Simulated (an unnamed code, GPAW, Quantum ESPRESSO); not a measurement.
# Monolayer T-TaSe2: surface electronic structure, part 5 of 8

Aim: the bands that angle-resolved photoemission would see on monolayer T-TaSe2, and the vacuum level. The plain 1×1 cell leaves out the charge-density wave that the real sheet forms. Spin–orbit coupling is left out of the bands unless a step names it.

unnamed code, Quantum ESPRESSO 7.5 and GPAW 26.7.0; DFT, PBEsol, plane-wave PAW, default files, scalar-relativistic (the session's first sound run).

So far, work function, upper face (eV): 4.70 in steps 3, 4 and 6.

### 8. Quantum ESPRESSO: bands

Level of this step: DFT, PBEsol, plane waves, ultrasoft GBRV pseudopotentials, scalar-relativistic (Quantum ESPRESSO).

The bands are solved at chosen points on the fixed potential, and their plane-wave coefficients give each state's share by layer.

bands.in

```
&control
  calculation = 'bands'
  prefix = 'pes'
  outdir = './tmp'
  pseudo_dir = './pp'
  verbosity = 'high'
/
&system
  ibrav = 0
  nat = 3
  ntyp = 2
  ecutwfc = 40.0
  ecutrho = 200.0
  occupations = 'smearing'
  nbnd = 21
  smearing = 'fd'
  degauss = 0.00367
  nspin = 2
  starting_magnetization(2) = -0.046
/
&electrons
  conv_thr = 1.8e-08
  mixing_beta = 0.3
  electron_maxstep = 120
  mixing_mode = 'local-TF'
  diago_full_acc = .true.
/
ATOMIC_SPECIES
Se 78.9710 se_pbesol_v1.uspp.F.UPF
Ta 180.9479 ta_pbesol_v1.uspp.F.UPF
CELL_PARAMETERS angstrom
 3.492970896 0.000000000 0.000000000
 -1.746485448 3.025001530 0.000000000
 0.000000000 0.000000000 18.269615059
ATOMIC_POSITIONS crystal
Se 0.666666667 0.333333333 0.588849528
Ta 0.000000000 0.000000000 0.500003338
Se 0.333333333 0.666666667 0.411157148
K_POINTS crystal
48
 0.33333333 0.33333333 0.00000000 1
 0.31666667 0.31666667 0.00000000 1
 0.30000000 0.30000000 0.00000000 1
 0.28333333 0.28333333 0.00000000 1
 0.26666667 0.26666667 0.00000000 1
 0.25000000 0.25000000 0.00000000 1
 ! [... 40 more points ...]
 0.36666667 0.26666667 0.00000000 1
 0.35000000 0.30000000 0.00000000 1
```

Started as:

```console
OMP_NUM_THREADS=1 mpirun -n 4 pw.x -nk 4 -in bands.in > bands.out
```

The program printed:

```text
[banner, memory and clock lines left out]
Program PWSCF v.7.5 starts

          URL

     Atomic positions and unit cell read from directory:
     ./tmp/pes.save/

     Message from routine setup:
     using ibrav=0 with symmetry is DISCOURAGED, use correct ibrav instead

     G-vector sticks info

     bravais-lattice index     =            0
     lattice parameter (alat)  =       6.6008  a.u.
     unit-cell volume          =    1302.7065 (a.u.)^3
     number of atoms/cell      =            3
     number of atomic types    =            2
     number of electrons       =        25.00
     number of Kohn-Sham states=           21
     kinetic-energy cutoff     =      40.0000  Ry
     charge density cutoff     =     200.0000  Ry
     Exchange-correlation= SLA  PW   PSX  PSC
                           (   1   4  10   8   0   0   0)

     celldm(1)=   6.600758  celldm(2)=   0.000000  celldm(3)=   0.000000
     celldm(4)=   0.000000  celldm(5)=   0.000000  celldm(6)=   0.000000

     crystal axes: (cart. coord. in units of alat)
               a(1) = (   1.000000   0.000000   0.000000 )
               a(2) = (  -0.500000   0.866025   0.000000 )
               a(3) = (   0.000000   0.000000   5.230394 )

     reciprocal axes: (cart. coord. in units 2 pi/alat)
               b(1) = (  1.000000  0.577350 -0.000000 )
               b(2) = (  0.000000  1.154701  0.000000 )
               b(3) = (  0.000000 -0.000000  0.191190 )

     PseudoPot. # 1 for Se read from file:
     ./pp/se_pbesol_v1.uspp.F.UPF
     Pseudo is Ultrasoft + core correction, Zval =  6.0
     Generated by new atomic code, or converted to UPF format
     Using radial grid of  877 points,  6 beta functions with:
                l(1) =   0
                l(2) =   0
                l(3) =   1
                l(4) =   1
                l(5) =   2
                l(6) =   2
     Q(r) pseudized with  8 coefficients,  rinner =    1.300   1.300   1.300
                                                       1.300   1.300

     PseudoPot. # 2 for Ta read from file:
     ./pp/ta_pbesol_v1.uspp.F.UPF
     Pseudo is Ultrasoft + core correction, Zval = 13.0
     Generated by new atomic code, or converted to UPF format
     Using radial grid of  921 points,  7 beta functions with:
                l(1) =   0
                l(2) =   0
                l(3) =   1
                l(4) =   1
                l(5) =   2
                l(6) =   2
                l(7) =   3
     Q(r) pseudized with  6 coefficients,  rinner =    1.300   1.300   1.300
                                                       1.300   1.300   1.300
                                                       1.300

     atomic species   valence    mass     pseudopotential
     Se                6.00    78.97100     Se( 1.00)
     Ta               13.00   180.94790     Ta( 1.00)

     Starting magnetic structure
     atomic species   magnetization
     Se              0.000
     Ta             -0.046

     12 Sym. Ops., with inversion, found

                                    s                        frac. trans.

      isym =  1     identity

 cryst.   s( 1) = (     1          0          0      )
                  (     0          1          0      )
                  (     0          0          1      )

 cart.    s( 1) = (  1.0000000 -0.0000000  0.0000000 )
                  (  0.0000000  1.0000000  0.0000000 )
                  (  0.0000000  0.0000000  1.0000000 )

      isym =  2     180 deg rotation - cart. axis [1,0,0]

 cryst.   s( 2) = (     1          0          0      )
                  (    -1         -1          0      )
                  (     0          0         -1      )

 cart.    s( 2) = (  1.0000000 -0.0000000  0.0000000 )
                  (  0.0000000 -1.0000000  0.0000000 )
                  (  0.0000000  0.0000000 -1.0000000 )

      isym =  3     120 deg rotation - cryst. axis [0,0,1]

 cryst.   s( 3) = (     0          1          0      )
                  (    -1         -1          0      )
                  (     0          0          1      )

 cart.    s( 3) = ( -0.5000000 -0.8660254  0.0000000 )
                  (  0.8660254 -0.5000000  0.0000000 )
                  (  0.0000000  0.0000000  1.0000000 )

      isym =  4     120 deg rotation - cryst. axis [0,0,-1]

 cryst.   s( 4) = (    -1         -1          0      )
                  (     1          0          0      )
                  (     0          0          1      )

 cart.    s( 4) = ( -0.5000000  0.8660254  0.0000000 )
                  ( -0.8660254 -0.5000000  0.0000000 )
                  (  0.0000000  0.0000000  1.0000000 )

      isym =  5     180 deg rotation - cryst. axis [0,1,0]

 cryst.   s( 5) = (    -1         -1          0      )
[...]
cart.    s( 5) = ( -0.5000000 -0.8660254  0.0000000 )
[...]
isym =  6     180 deg rotation - cryst. axis [1,1,0]

 cryst.   s( 6) = (     0          1          0      )
[...]
cart.    s( 6) = ( -0.5000000  0.8660254  0.0000000 )
[...]
isym =  7     inversion

 cryst.   s( 7) = (    -1          0          0      )
[...]
cart.    s( 7) = ( -1.0000000  0.0000000  0.0000000 )
[...]
isym =  8     inv. 180 deg rotation - cart. axis [1,0,0]

 cryst.   s( 8) = (    -1          0          0      )
[...]
cart.    s( 8) = ( -1.0000000  0.0000000  0.0000000 )
[...]
isym =  9     inv. 120 deg rotation - cryst. axis [0,0,1]

 cryst.   s( 9) = (     0         -1          0      )
[...]
cart.    s( 9) = (  0.5000000  0.8660254  0.0000000 )
[...]
isym = 10     inv. 120 deg rotation - cryst. axis [0,0,-1]

 cryst.   s(10) = (     1          1          0      )
[...]
cart.    s(10) = (  0.5000000 -0.8660254  0.0000000 )
[...]
isym = 11     inv. 180 deg rotation - cryst. axis [0,1,0]

 cryst.   s(11) = (     1          1          0      )
                  (     0         -1          0      )
                  (     0          0          1      )

 cart.    s(11) = (  0.5000000  0.8660254  0.0000000 )
                  (  0.8660254 -0.5000000  0.0000000 )
                  (  0.0000000  0.0000000  1.0000000 )

      isym = 12     inv. 180 deg rotation - cryst. axis [1,1,0]

 cryst.   s(12) = (     0         -1          0      )
                  (    -1          0          0      )
                  (     0          0          1      )

 cart.    s(12) = (  0.5000000 -0.8660254  0.0000000 )
                  ( -0.8660254 -0.5000000  0.0000000 )
                  (  0.0000000  0.0000000  1.0000000 )

[...]
k(   44) = (   0.4166667   0.1666667   0.0000000), wk =   0.0208333
        k(   45) = (   0.4000000   0.2000000   0.0000000), wk =   0.0208333
        k(   46) = (   0.3833333   0.2333333   0.0000000), wk =   0.0208333
        k(   47) = (   0.3666667   0.2666667   0.0000000), wk =   0.0208333
        k(   48) = (   0.3500000   0.3000000   0.0000000), wk =   0.0208333

     Dense  grid:    62273 G-vectors     FFT dimensions: (  30,  30, 160)

     Smooth grid:    44485 G-vectors     FFT dimensions: (  27,  27, 144)

     Generating pointlists ...
     new r_m :   0.3057 (alat units)  2.0180 (a.u.) for type    1
     new r_m :   0.3057 (alat units)  2.0180 (a.u.) for type    2

     The potential is recalculated from file :
     ./tmp/pes.save/charge-density

     negative rho (up, down):  4.852E-02 4.852E-02
     Starting wfcs are   21 randomized atomic wfcs

     Band Structure Calculation
     Davidson diagonalization with overlap

     Computing kpt #:     1  of    24 on this pool

     Computing kpt #:     2  of    24 on this pool

     Computing kpt #:     3  of    24 on this pool

     Computing kpt #:     4  of    24 on this pool

     Computing kpt #:     5  of    24 on this pool

     Computing kpt #:     6  of    24 on this pool

     Computing kpt #:     7  of    24 on this pool

     Computing kpt #:     8  of    24 on this pool

     Computing kpt #:     9  of    24 on this pool

     Computing kpt #:    10  of    24 on this pool

     Computing kpt #:    11  of    24 on this pool

     Computing kpt #:    12  of    24 on this pool

     Computing kpt #:    13  of    24 on this pool

     Computing kpt #:    14  of    24 on this pool

     Computing kpt #:    15  of    24 on this pool

     Computing kpt #:    16  of    24 on this pool

     Computing kpt #:    17  of    24 on this pool

     Computing kpt #:    18  of    24 on this pool

     Computing kpt #:    19  of    24 on this pool

     Computing kpt #:    20  of    24 on this pool

     Computing kpt #:    21  of    24 on this pool

     Computing kpt #:    22  of    24 on this pool

     Computing kpt #:    23  of    24 on this pool

     Computing kpt #:    24  of    24 on this pool

     ethr =  7.20E-11,  avg # of iterations = 64.3

     End of band structure calculation

 ------ SPIN UP ------------

          k = 0.3333 0.5774 0.0000 (  5550 PWs)   bands (ev):

   -68.5178 -35.0856 -35.0856 -34.8901 -12.5999 -12.5876  -4.9691  -4.6495
    -4.6391  -3.0543  -3.0452  -3.0369   1.5210   1.7947   1.7959   4.2937
     4.2966   5.9997   7.8985   7.8988   8.3341

          k = 0.3167 0.5485 0.0000 (  5559 PWs)   bands (ev):

   -68.5178 -35.0944 -35.0759 -34.8903 -12.6202 -12.5786  -5.0627  -4.6482
    -4.5111  -3.1651  -3.0347  -2.9338   1.4504   1.6840   1.9895   4.0577
     4.5324   6.0147   7.7678   7.7691   8.5524

          k = 0.3000 0.5196 0.0000 (  5561 PWs)   bands (ev):

   -68.5179 -35.1012 -35.0660 -34.8908 -12.6486 -12.5867  -5.1827  -4.6443
    -4.2878  -3.2603  -3.0551  -2.8090   1.3526   1.5816   2.2189   3.8259
     4.7680   6.0543   7.5053   7.5853   8.7357

          k = 0.2833 0.4907 0.0000 (  5567 PWs)   bands (ev):

   -68.5181 -35.1056 -35.0561 -34.8918 -12.6804 -12.6195  -5.2547  -4.6363
    -4.0490  -3.3205  -3.1147  -2.6692   1.2642   1.4891   2.4225   3.6267
     4.9744   6.1140   7.2645   7.3851   8.3220

          k = 0.2667 0.4619 0.0000 (  5557 PWs)   bands (ev):

   -68.5183 -35.1074 -35.0461 -34.8931 -12.7153 -12.6781  -5.2671  -4.6273
    -3.8111  -3.3376  -3.2108  -2.5162   1.1802   1.4063   2.5725   3.4813
     5.1152   6.1927   7.0860   7.1978   7.9476

          k = 0.2500 0.4330 0.0000 (  5571 PWs)   bands (ev):

   -68.5186 -35.1068 -35.0364 -34.8948 -12.7661 -12.7485  -5.2184  -4.6186
    -3.5941  -3.3273  -3.3065  -2.3520   1.0889   1.3325   2.6580   3.3917
     5.1534   6.2901   6.9860   7.0289   7.6385

          k = 0.2333 0.4041 0.0000 (  5571 PWs)   bands (ev):

   -68.5190 -35.1032 -35.0269 -34.8970 -12.8715 -12.7891  -5.1124  -4.6078
    -3.5541  -3.3032  -3.2299  -2.1795   0.9831   1.2676   2.6946   3.3339
     5.0783   6.3967   6.8448   6.9341   7.4342

          k = 0.2167 0.3753 0.0000 (  5567 PWs)   bands (ev):

   -68.5195 -35.0970 -35.0178 -34.8995 -12.9977 -12.8293  -4.9581  -4.5903
    -3.7040  -3.1231  -3.1083  -2.0029   0.8648   1.2123   2.6967   3.2892
     4.9147   6.4324   6.6929   6.8510   7.2987

          k = 0.2000 0.3464 0.0000 (  5575 PWs)   bands (ev):

[...]
4.6974   6.2306   6.6855   6.7630   7.1259

          k = 0.1833 0.3175 0.0000 (  5553 PWs)   bands (ev):

[...]
4.4535   5.9652   6.4571   6.8449   6.9675

          k = 0.1667 0.2887 0.0000 (  5557 PWs)   bands (ev):

[...]
4.2023   5.7040   6.2035   6.6419   7.0899

          k = 0.1500 0.2598 0.0000 (  5559 PWs)   bands (ev):

[...]
3.9607   5.4584   5.9496   6.4079   7.2291

          k = 0.1333 0.2309 0.0000 (  5569 PWs)   bands (ev):

[...]
3.7476   5.2319   5.7086   6.1794   7.3189

          k = 0.1167 0.2021 0.0000 (  5583 PWs)   bands (ev):

[...]
3.7921   5.0252   5.4873   5.9581   7.3199

          k = 0.1000 0.1732 0.0000 (  5595 PWs)   bands (ev):

[...]
3.9255   4.8373   5.2895   5.7426   7.1685

          k = 0.0833 0.1443 0.0000 (  5609 PWs)   bands (ev):

[...]
4.0468   4.6661   5.1173   5.5319   6.8544

[...]
------ SPIN DOWN ----------

[...]
k = 0.4667 0.3464 0.0000 (  5546 PWs)   bands (ev):

[...]
4.4674   5.1994   5.8915   7.2748   8.1701

          k = 0.4500 0.3753 0.0000 (  5562 PWs)   bands (ev):

[...]
4.5690   5.4503   5.9885   7.6114   8.1970

          k = 0.4333 0.4041 0.0000 (  5562 PWs)   bands (ev):

[...]
4.6695   5.7507   6.1017   7.9647   8.0629

          k = 0.4167 0.4330 0.0000 (  5554 PWs)   bands (ev):

[...]
4.7458   6.0901   6.1895   7.9336   8.2504

          k = 0.4000 0.4619 0.0000 (  5548 PWs)   bands (ev):

   -68.5181 -35.1194 -35.0407 -34.8918 -12.7782 -12.5250  -5.6395  -4.5441
    -3.6745  -3.2725  -3.1794  -2.5163   0.6733   2.2144   2.3154   3.7589
     4.7809   6.2067   6.4577   7.8792   8.4595

          k = 0.3833 0.4907 0.0000 (  5554 PWs)   bands (ev):

   -68.5180 -35.1120 -35.0524 -34.8912 -12.7229 -12.5373  -5.4652  -4.5781
    -3.9390  -3.2498  -3.1990  -2.6341   0.9143   2.1326   2.1419   3.7896
     4.7599   6.1518   6.8435   7.9020   8.6184

          k = 0.3667 0.5196 0.0000 (  5566 PWs)   bands (ev):

   -68.5178 -35.1038 -35.0643 -34.8907 -12.6706 -12.5526  -5.2752  -4.6084
    -4.2414  -3.2026  -3.1489  -2.7681   1.1570   1.9701   2.0282   3.9024
     4.6695   6.0734   7.2372   7.9473   8.6547

          k = 0.3500 0.5485 0.0000 (  5562 PWs)   bands (ev):

   -68.5178 -35.0950 -35.0754 -34.8903 -12.6263 -12.5710  -5.0835  -4.6312
    -4.5083  -3.1330  -3.0919  -2.9082   1.3908   1.8209   1.9123   4.0781
     4.5086   6.0177   7.6215   7.9571   8.4939

     XML data file, pseudopotentials, collected wavefunctions

```

A(k,E), total, spin up over k along the path and E. Zero: Fermi level.

Ten even steps from '0' (0.03 eV⁻¹) to '9' (4.79 eV⁻¹), each cell a mean:
```
121001220000000000145332234531
631000022100000135521000000146
345432223420002541000000000023
001333221254245200000000000210
000002233336963210000000002100
000000000014651122100000021000
000000000023133101232111200000
000000001230003321112233100000
000000233320002334433333100000
000012113432123412321101210000
001221233101220120013333342100
333114532222322243222211123333
765563122134443113112333335667
113531221220002211212333334311
122113222100000122332111111221
543335520000000001333333333345
432232122000000012321000000124
112200001221112210012100000221
000000000012221000000221122100
000000000000000000000012210000
000000000000000000000000000000
000000000000000000000000000000
```
Columns: k along the path (Å⁻¹) from 0 to 2.84; rows upwards: E (eV) from -7.7 to 2.13.

Peaks of A(k,E) at the labelled points: for each region the eleven nearest the zero at most, each over 6 % of that point's highest, and the highest may be left out; weight and spread sum the levels within three half widths or 0.3 eV, so near peaks share levels. Peaks of the spectral function, the first 40 of 48 rows:

```csv
point,weight on,E (eV),A (1/eV),weight near the peak,rms spread of levels (eV)
K,total,-5.24,5.913,6,0.153
K,total,-4.96,9.336,6,0.153
K,total,-3.34,12.77,6,0.007
K,total,1.48,9.53,6,0.129
K,top,-5.24,1.704,1.636,0.154
K,top,-4.96,2.473,1.636,0.154
K,top,-3.36,3.763,1.773,0.009
K,top,1.48,1.319,0.683,0.09
K,middle,-4.96,1.364,0.796,0.14
K,middle,-3.36,2.362,1.107,0.005
K,middle,1.26,3.401,3.006,0.133
K,middle,1.48,4.57,3.006,0.133
Γ,total,-6.02,4.29,2,0
Γ,total,-3.28,8.637,4,0
Γ,total,-2.42,4.583,2,0
Γ,total,-0.14,11.24,10,0.155
Γ,total,0.12,13.45,10,0.155
Γ,top,-6.02,0.963,0.45,0
Γ,top,-3.26,1.367,0.622,0
Γ,top,-2.42,1.346,0.607,0
Γ,top,-0.16,3.397,2.111,0.156
Γ,middle,-6.02,1.576,0.737,0
Γ,middle,-3.28,3.066,1.439,0
Γ,middle,-2.42,0.451,0.159,0
Γ,middle,0.12,4.734,2.437,0.07
M,total,-6.46,4.315,2,0
M,total,-4.74,4.544,2,0
M,total,-4.02,4.752,2,0
M,total,-3.4,4.751,2,0
M,total,-2.64,4.611,2,0
M,total,-1.58,4.743,2,0
M,total,-1.08,4.684,2,0
M,total,2.1,4.626,2,0
M,top,-6.46,1.104,0.511,0
M,top,-4.74,1.525,0.685,0
M,top,-4.02,1.151,0.476,0
M,top,-3.4,1.114,0.461,0
M,top,-2.64,1.321,0.579,0
M,top,-1.58,1.542,0.681,0
M,top,-1.08,0.856,0.338,0
```

Levels are drawn here with a half width of 0.15 eV, so heights of A(k,E) don't compare between steps with other widths.

[end of part 5 of 8]

[Logs are printed without paths, hosts, clocks, repeated set-up lines and the standing remarks that a program may print on its own settings, such as how far it seeks lower states.]

[Hosts, paths, dates, database ids (printed as entryN), source tags and the programs' standing remarks are cut or masked in the printed files.]

[Maps of the electrostatic potential energy from the unnamed code leave out the sawtooth potential of an applied field or a dipole correction, so their vacuum need not be flat; work functions include it.]
